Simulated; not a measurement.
# CdS (P6_3mc): V_S-Na_Cd, q = 0

One charge state (0) of a complex in CdS (P6_3mc), run in a cell of 72 host atoms with 1 site emptied and Na put on another atom's site.

Calculated with an electronic-structure code; plane-wave PAW DFT, r2SCAN; relaxation and single points of a defect supercell.

## 1. Set-up

The cell holds 71 atoms: 35 Cd, 35 S and 1 Na. Its edges and angles: a = 12.492 Å, b = 12.492 Å, c = 13.535 Å, α = 90.0°, β = 90.0°, γ = 120.0°. It derives from CdS (space group P6_3mc). Nearest the centre at fractional (0.500, 0.333, 0.469): Na30 at 1.27 Å, S32 at 3.20 Å, Cd33 at 3.20 Å, S3 at 3.21 Å, Cd61 at 3.21 Å, Cd37 at 3.21 Å, S27 at 3.21 Å, Cd36 at 3.99 Å.

Screening for the image-charge correction: ε∞ = (6.29, 6.29, 6.38), ε0 = (9.82, 9.82, 10.49), computed on the host (DFPT, PBEsol, on the r2SCAN cell), and a cell off the functional's own equilibrium shifts the ionic part.

The cell's shortest repeat is 12.5 Å.

The run is spin-polarised, with the moment locked to 1 μB.

## 2. Geometry, r2SCAN

Random displacements of about 0.05 Å break the site symmetry at the start, so that the relaxation can reach a distorted minimum if there is one. Forces are taken at one point at (¼, ¼, ¼). The electron count is odd, so at least one spin is unpaired; this run locks the moment at 1 μB.

Input file q0_M1.relax/input.yaml:

```yaml
crystal:
  lattice:
    - [12.49167814, -9.0e-08, 0.0]
    - [-6.245839, 10.81811065, 0.0]
    - [0.0, 0.0, 13.53501593]
  atoms:
    - { symbol: Cd, position: [0.22222222, 0.11111111, 0.25005261] }
    - { symbol: Cd, position: [0.11111111, 0.22222222, 5.261e-05] }
    - { symbol: S, position: [0.22222222, 0.11111111, 0.43844739] }
    - { symbol: S, position: [0.11111111, 0.22222222, 0.18844739] }
    - { symbol: Cd, position: [0.22222222, 0.11111111, 0.75005261] }
    - { symbol: Cd, position: [0.11111111, 0.22222222, 0.50005261] }
    - { symbol: S, position: [0.22222222, 0.11111111, 0.93844739] }
    - { symbol: S, position: [0.11111111, 0.22222222, 0.68844739] }
    - { symbol: Cd, position: [0.22222222, 0.44444444, 0.25005261] }
    - { symbol: Cd, position: [0.11111111, 0.55555556, 5.261e-05] }
    - { symbol: S, position: [0.22222222, 0.44444444, 0.43844739] }
    - { symbol: S, position: [0.11111111, 0.55555556, 0.18844739] }
    - { symbol: Cd, position: [0.22222222, 0.44444444, 0.75005261] }
    - { symbol: Cd, position: [0.11111111, 0.55555556, 0.50005261] }
    - { symbol: S, position: [0.22222222, 0.44444444, 0.93844739] }
    - { symbol: S, position: [0.11111111, 0.55555556, 0.68844739] }
    - { symbol: Cd, position: [0.22222222, 0.77777778, 0.25005261] }
    - { symbol: Cd, position: [0.11111111, 0.88888889, 5.261e-05] }
    - { symbol: S, position: [0.22222222, 0.77777778, 0.43844739] }
    - { symbol: S, position: [0.11111111, 0.88888889, 0.18844739] }
    - { symbol: Cd, position: [0.22222222, 0.77777778, 0.75005261] }
    - { symbol: Cd, position: [0.11111111, 0.88888889, 0.50005261] }
    - { symbol: S, position: [0.22222222, 0.77777778, 0.93844739] }
    - { symbol: S, position: [0.11111111, 0.88888889, 0.68844739] }
    - { symbol: Cd, position: [0.55555556, 0.11111111, 0.25005261] }
    - { symbol: Cd, position: [0.44444444, 0.22222222, 5.261e-05] }
    - { symbol: S, position: [0.55555556, 0.11111111, 0.43844739] }
    - { symbol: S, position: [0.44444444, 0.22222222, 0.18844739] }
    - { symbol: Cd, position: [0.55555556, 0.11111111, 0.75005261] }
    - { symbol: Na, position: [0.44444444, 0.22222222, 0.50005261] }
    - { symbol: S, position: [0.55555556, 0.11111111, 0.93844739] }
    - { symbol: S, position: [0.44444444, 0.22222222, 0.68844739] }
    - { symbol: Cd, position: [0.55555556, 0.44444444, 0.25005261] }
    - { symbol: Cd, position: [0.44444444, 0.55555556, 5.261e-05] }
    - { symbol: S, position: [0.44444444, 0.55555556, 0.18844739] }
    - { symbol: Cd, position: [0.55555556, 0.44444444, 0.75005261] }
    - { symbol: Cd, position: [0.44444444, 0.55555556, 0.50005261] }
    - { symbol: S, position: [0.55555556, 0.44444444, 0.93844739] }
    - { symbol: S, position: [0.44444444, 0.55555556, 0.68844739] }
    - { symbol: Cd, position: [0.55555556, 0.77777778, 0.25005261] }
    - { symbol: Cd, position: [0.44444444, 0.88888889, 5.261e-05] }
    - { symbol: S, position: [0.55555556, 0.77777778, 0.43844739] }
    - { symbol: S, position: [0.44444444, 0.88888889, 0.18844739] }
    - { symbol: Cd, position: [0.55555556, 0.77777778, 0.75005261] }
    - { symbol: Cd, position: [0.44444444, 0.88888889, 0.50005261] }
    - { symbol: S, position: [0.55555556, 0.77777778, 0.93844739] }
    - { symbol: S, position: [0.44444444, 0.88888889, 0.68844739] }
    - { symbol: Cd, position: [0.88888889, 0.11111111, 0.25005261] }
    - { symbol: Cd, position: [0.77777778, 0.22222222, 5.261e-05] }
    - { symbol: S, position: [0.88888889, 0.11111111, 0.43844739] }
    - { symbol: S, position: [0.77777778, 0.22222222, 0.18844739] }
    - { symbol: Cd, position: [0.88888889, 0.11111111, 0.75005261] }
    - { symbol: Cd, position: [0.77777778, 0.22222222, 0.50005261] }
    - { symbol: S, position: [0.88888889, 0.11111111, 0.93844739] }
    - { symbol: S, position: [0.77777778, 0.22222222, 0.68844739] }
    - { symbol: Cd, position: [0.88888889, 0.44444444, 0.25005261] }
    - { symbol: Cd, position: [0.77777778, 0.55555556, 5.261e-05] }
    - { symbol: S, position: [0.88888889, 0.44444444, 0.43844739] }
    - { symbol: S, position: [0.77777778, 0.55555556, 0.18844739] }
    - { symbol: Cd, position: [0.88888889, 0.44444444, 0.75005261] }
    - { symbol: Cd, position: [0.77777778, 0.55555556, 0.50005261] }
    - { symbol: S, position: [0.88888889, 0.44444444, 0.93844739] }
    - { symbol: S, position: [0.77777778, 0.55555556, 0.68844739] }
    - { symbol: Cd, position: [0.88888889, 0.77777778, 0.25005261] }
    - { symbol: Cd, position: [0.77777778, 0.88888889, 5.261e-05] }
    - { symbol: S, position: [0.88888889, 0.77777778, 0.43844739] }
    - { symbol: S, position: [0.77777778, 0.88888889, 0.18844739] }
    - { symbol: Cd, position: [0.88888889, 0.77777778, 0.75005261] }
    - { symbol: Cd, position: [0.77777778, 0.88888889, 0.50005261] }
    - { symbol: S, position: [0.88888889, 0.77777778, 0.93844739] }
    - { symbol: S, position: [0.77777778, 0.88888889, 0.68844739] }
  host:
    repeats: [3, 3, 2]
    atoms:
      - { symbol: Cd, position: [0.66666667, 0.33333333, 0.50010522] }
      - { symbol: Cd, position: [0.33333333, 0.66666667, 0.00010522] }
      - { symbol: S, position: [0.66666667, 0.33333333, 0.87689478] }
      - { symbol: S, position: [0.33333333, 0.66666667, 0.37689478] }
basis:
  ecutwfc: 500
  xc_grid: 2
hamiltonian:
  xc: r2scan
  pseudopotentials: { kind: paw, paw: { folder: soft_1 } }
kpoints:
  mp_grid: { grid: [1, 1, 1], shift: [0.25, 0.25, 0.25] }
magnetization:
  spin_polarized: true
  initial_magnetization: 1
  spin_locking: { lock_magnetization: hard }
scf:
  occupations: { method: fixed }
  max_iter: 100
output:
  forces: true
  charged_corrections:
    epsilon: [6.29, 6.29, 6.38]
    static_epsilon: [9.82, 9.82, 10.49]
    defect_position: [0.5, 0.333333, 0.46925]
relax:
  f_tol: 0.02
  max_steps: 80
  random_displacement: { amplitude: 0.05, seed: 6455 }
checkpoint:
  write: "../q0_M1.relax.run"
  compress: false
  write_wavefunctions: true
  write_every: 100000
```

Command:

```bash
$ dft run input.yaml --threads 32 --pin off --max-ram 56524MiB --backend cuda --events-out ev --progress --plain --runs-dir out --max-vram 78GiB
```

What it wrote:

```text
[... repeated set-up lines and file paths are left out, and long positions are rounded to six places ...]
Warning: This run holds its total moment fixed (magnetization.spin_locking.lock_magnetization: hard) and mixes its density by anderson or broyden (scf.mixing.algorithm, typed or taken by auto). Slabs  [...]
Engine: dft, aarch64-unknown-linux-gnu
[...]
Pseudopotential: Cd, paw, valence charge 20, recommended cutoff 500 eV (meta_gga), soft_1/Cd.paw
Pseudopotential: S, paw, valence charge 6, recommended cutoff 500 eV (meta_gga), soft_1/S.paw
Pseudopotential: Na, paw, valence charge 9, recommended cutoff 500 eV (meta_gga), soft_1/Na.paw
Functional definition: r2SCAN
[...]
Crystal: 71 atoms, lattice volume = 1829.073 Å³
Basis set: ecut = 500 eV, 46549 PW (Γ), exchange–correlation on 192×192×200 points (8 copies of the dense FFT grid, shifted against one another)
[...]
relax step   2: F+E_penalty+E_count = -322636.78392874 eV  Δ(F+E_penalty+E_count) = -8.045e-1 eV  max|allowed force component| = 2.464e-1 eV/Å  Δτ_max = 0.1403 Å  (8 SCF iters, dr2 threshold 6.16e-5 e [...]
[... the SCF cycles and remarks between the steps are left out from here to the last step ...]
relax step   8: F+E_penalty+E_count = -322636.90291140 eV  Δ(F+E_penalty+E_count) = -8.534e-3 eV  max|allowed force component| = 6.824e-2 eV/Å  Δτ_max = 0.1930 Å  (9 SCF iters, dr2 threshold 2.83e-6 e [...]
relax step  11: F+E_penalty+E_count = -322636.91683237 eV  Δ(F+E_penalty+E_count) = -1.622e-3 eV  max|allowed force component| = 3.510e-2 eV/Å  Δτ_max = 0.0291 Å  (9 SCF iters, accepted)
[...]
relax step  14: F+E_penalty+E_count = -322636.92244938 eV  Δ(F+E_penalty+E_count) = -9.471e-4 eV  max|allowed force component| = 1.642e-2 eV/Å  Δτ_max = 0.0240 Å  (8 SCF iters, dr2 threshold 7.43e-7 e [...]
[...]
SCF 16 converged in 9 iterations: F = -322636.922748 eV  dr2 = 5.73e-8
[...]
SCF converged after 2 iterations
[...]
```

Wall time 32 s (1 × NVIDIA GB200 with 32 threads of Arm Neoverse V2, shared host); peak memory 4.6 GiB; 1.7 min of CPU time.

The steps of the relaxation:

```csv
step,energy less that of the first step (eV),largest force component (eV/Å)
1,0.0000,0.9927
2,-0.8045,0.2464
3,-0.8766,0.1041
4,-0.9002,0.0583
5,-0.9023,0.0888
6,-0.9078,0.0622
7,-0.9149,0.0759
8,-0.9234,0.0682
9,-0.9237,0.1238
10,-0.9357,0.0414
11,-0.9374,0.0351
12,-0.9406,0.0292
13,-0.9420,0.0328
14,-0.9430,0.0164
15,-0.9430,0.0162
16,-0.9433,0.0075
```

The atoms that moved most (Å, from the sites as typed, ahead of the random displacement, the mean shift of all atoms taken out):

```csv
atom,dx,dy,dz,length
Cd33,0.011,-0.027,-0.644,0.644
Na30,-0.014,0.249,-0.075,0.260
Cd61,-0.181,0.022,0.048,0.188
S38,-0.004,-0.004,0.177,0.177
Cd36,0.009,-0.059,0.163,0.174
Cd37,0.156,0.037,0.055,0.170
S58,-0.105,0.026,0.057,0.123
S11,0.104,0.027,0.058,0.122
```

The largest force component ends at 0.0075 eV/Å, within the tolerance of 0.02 eV/Å. The energy fell by 0.94 eV, counted from the randomly displaced start.

Neighbours of the ideal centre at the end:

```csv
atom,distance (Å)
Na30,1.010
Cd61,3.121
Cd37,3.150
S27,3.218
S3,3.240
S32,3.241
Cd33,3.793
S28,3.977
```

## 3. Levels and charges at this geometry

The relaxed structure is kept and the sampling changed to a 2×2×2 shifted mesh. This run also reports how far each state near the gap is spread, and the spin density at the nuclei.

The sampling is now a 2×2×2 shifted mesh.

Input file q0_M1.point/input.yaml:

```yaml
crystal:
  checkpoint: "../q0_M1.relax.run"
  host: checkpoint
basis:
  ecutwfc: 500
  xc_grid: 2
hamiltonian:
  xc: r2scan
  pseudopotentials: { kind: paw, paw: { folder: soft_1 } }
kpoints:
  mp_grid: { grid: [2, 2, 2], shift: [0.5, 0.5, 0.5] }
magnetization:
  spin_polarized: true
  initial_magnetization: 1
  spin_locking: { lock_magnetization: hard }
scf:
  occupations: { method: fermi_dirac, width: 0.01 }
  max_iter: 100
output:
  forces: true
  eigenvalues: true
  charged_corrections:
    epsilon: [6.29, 6.29, 6.38]
    static_epsilon: [9.82, 9.82, 10.49]
    defect_position: [0.5, 0.333333, 0.46925]
  eigenstates: { localisation: true }
  populations: true
  efg: {}
checkpoint:
  read: "../q0_M1.relax.run"
  write: "../q0_M1.point.run"
  compress: false
  write_wavefunctions: false
  write_every: 100000
```

What it wrote:

```text
[...]
crystal.checkpoint: the structure is that of <dir>, a `relax` run, at its step 16: its result, under r2scan at a charge of 0 e; 71 atoms read, 0 with a starting moment; crystal.structure_sha256 for th [...]
Cd: output.efg is read without spin–orbit coupling, which moves field gradients at and beside such atoms by some per cent and up to a factor of two; PAW files take it under magnetization.noncollinear  [...]
[...]
Crystal: 71 atoms, lattice volume = 1829.073 Å³
Basis set: ecut = 500 eV, 46549 PW (Γ), exchange–correlation on 192×192×200 points (8 copies of the dense FFT grid, shifted against one another)
Bands: 552, of which v1, the nominal top of the filled ones, is band 460 counted from 1 (459 counted from 0)
[...]
k-points: 4 of 8 (time reversal used)
[...]
SCF 1 converged in 10 iterations: F = -322636.222190 eV  dr2 = 3.54e-8
[...]
SCF converged after 10 iterations
[...]
--- Löwdin populations: 71 sites ---
[...]
spilling = 0.007168 (of n_electrons = 919.000000)
[...]
```

Elapsed: 17 s, on 1 × NVIDIA GB200 with 32 threads; peak memory 5.9 GiB; 4 min of CPU time.

Under r2SCAN at a 2×2×2 shifted mesh the largest force component on this structure is 0.03 eV/Å.

States next to the filling edge at the first k-point, on the run's own zero (eigenstates.tsv). The participation number counts the atoms that a state is spread over, of 71; bands count from 0.

```csv
spin,band,energy (eV),occupation,participation,largest share on,share
down,453,5.652,1.00,39.1,S32,0.07
down,454,5.683,1.00,43.5,S3,0.05
down,455,5.691,1.00,38.4,S27,0.07
down,456,5.737,1.00,32.5,S3,0.11
down,457,5.856,1.00,41.5,S32,0.05
down,458,5.907,1.00,27.1,S27,0.10
down,459,7.848,0.00,7.9,Cd61,0.24
down,460,8.840,0.00,60.6,Cd61,0.04
down,461,9.110,0.00,26.3,Cd37,0.12
down,462,9.387,0.00,45.9,Cd33,0.08
down,463,9.598,0.00,36.3,Cd33,0.09
up,454,5.675,1.00,44.1,S3,0.05
up,455,5.686,1.00,38.3,S27,0.07
up,456,5.730,1.00,32.9,S3,0.10
up,457,5.851,1.00,41.2,S32,0.05
up,458,5.899,1.00,27.6,S27,0.10
up,459,6.993,1.00,7.4,Cd61,0.25
up,460,8.740,0.00,32.1,Cd61,0.10
up,461,8.952,0.00,27.9,Cd37,0.12
up,462,9.365,0.00,39.8,Cd33,0.10
up,463,9.525,0.00,47.0,Cd33,0.06
up,464,9.631,0.00,46.3,Cd33,0.07
```

Under r2SCAN at the first k-point of a 2×2×2 shifted mesh, the highest filled state is spin up, spread over 7 of 71 atoms, and the lowest empty one, 0.86 eV above it, is spin down, spread over 8 of 71 atoms.

The largest moments in the atoms' spheres: Cd61 0.05, Cd37 0.04, S63 0.03, S66 0.03, S39 0.03, S42 0.03 μB.

Isotropic hyperfine couplings from the contact spin densities (Fermi contact term with core polarisation, no dipolar part), the largest:

```csv
atom,isotope,distance from the centre (Å),contact spin density (e/Å³),A (MHz)
Cd61,111Cd,3.12,10.6,-1492.2
Cd37,111Cd,3.15,9.52,-1343.7
Cd14,111Cd,6.69,0.730,-103.0
Cd45,111Cd,5.22,0.337,-47.6
Cd22,111Cd,5.24,0.323,-45.6
Na30,23Na,1.01,0.155,27.2
S63,33S,4.35,0.371,18.9
S39,33S,4.35,0.358,18.2
S66,33S,5.24,0.326,16.6
S42,33S,5.25,0.312,15.9
```

From the caveats of place-levels on the r2SCAN run of this state at a 2×2×2 shifted mesh, each cut to its opening words:

- charge 0 (1 μB): flagged: stability check not made

## 4. Outcome

```
charge                                                                 : 0
total moment                                                           : 1.00 μB, locked in the input
energy gained in the first finished relaxation of this state as set up : 0.94 eV, from the randomly displaced start
largest displacement from the ideal sites                              : 0.64 Å
atoms nearest to the centre                                            : Na 1.01, Cd 3.12, Cd 3.15, S 3.22, S 3.24, S 3.24 Å
highest filled state at the first k-point                              : spin up, spread over 7 of 71 atoms
lowest empty state at the first k-point                                : 0.86 eV above it, spin down, spread over 8 of 71 atoms
largest contact hyperfine coupling                                     : -1492 MHz (111Cd, Cd61)
```

**Reading.** At charge 0 the cell relaxes by 0.94 eV from its start (a figure that depends in part on that start) in its first finished relaxation; after the last one (r2SCAN) atoms stand up to 0.64 Å from the ideal sites; at the first k-point the highest filled state is spread over 7 of 71 atoms and the lowest empty one lies 0.86 eV above it. place-levels (r2SCAN) holds charge 0 at 1 μB, and puts (+1/0) at 1.69 eV (no change of the lowest state) and (0/−1) at 0.80 eV (no change of the lowest state) above the valence top, with a gap of 1.63 eV. The energy fell by 0.943 eV from the randomly displaced start; against the sites as typed, Cd33 ends farthest off, by 0.64 Å, once the mean shift is taken out. Keep in mind: r2SCAN makes the gap too small and tends to spread out bound carriers; spin–orbit coupling, which can matter with heavy atoms, is left out.

[Logs are printed without paths, hosts, clocks, repeated set-up lines and the standing remarks that a program may print on its own settings, such as how far it seeks lower states.]

[Hosts, paths, dates, database ids (printed as entryN), source tags and the programs' standing remarks are cut or masked in the printed files.]

[A defect's name tells the site on which it was built; relaxed atoms can leave that site.]

[For some hosts the program warned that the k-mesh of the response run may be too coarse for force constants and the static dielectric constant; such warnings are not shown here.]
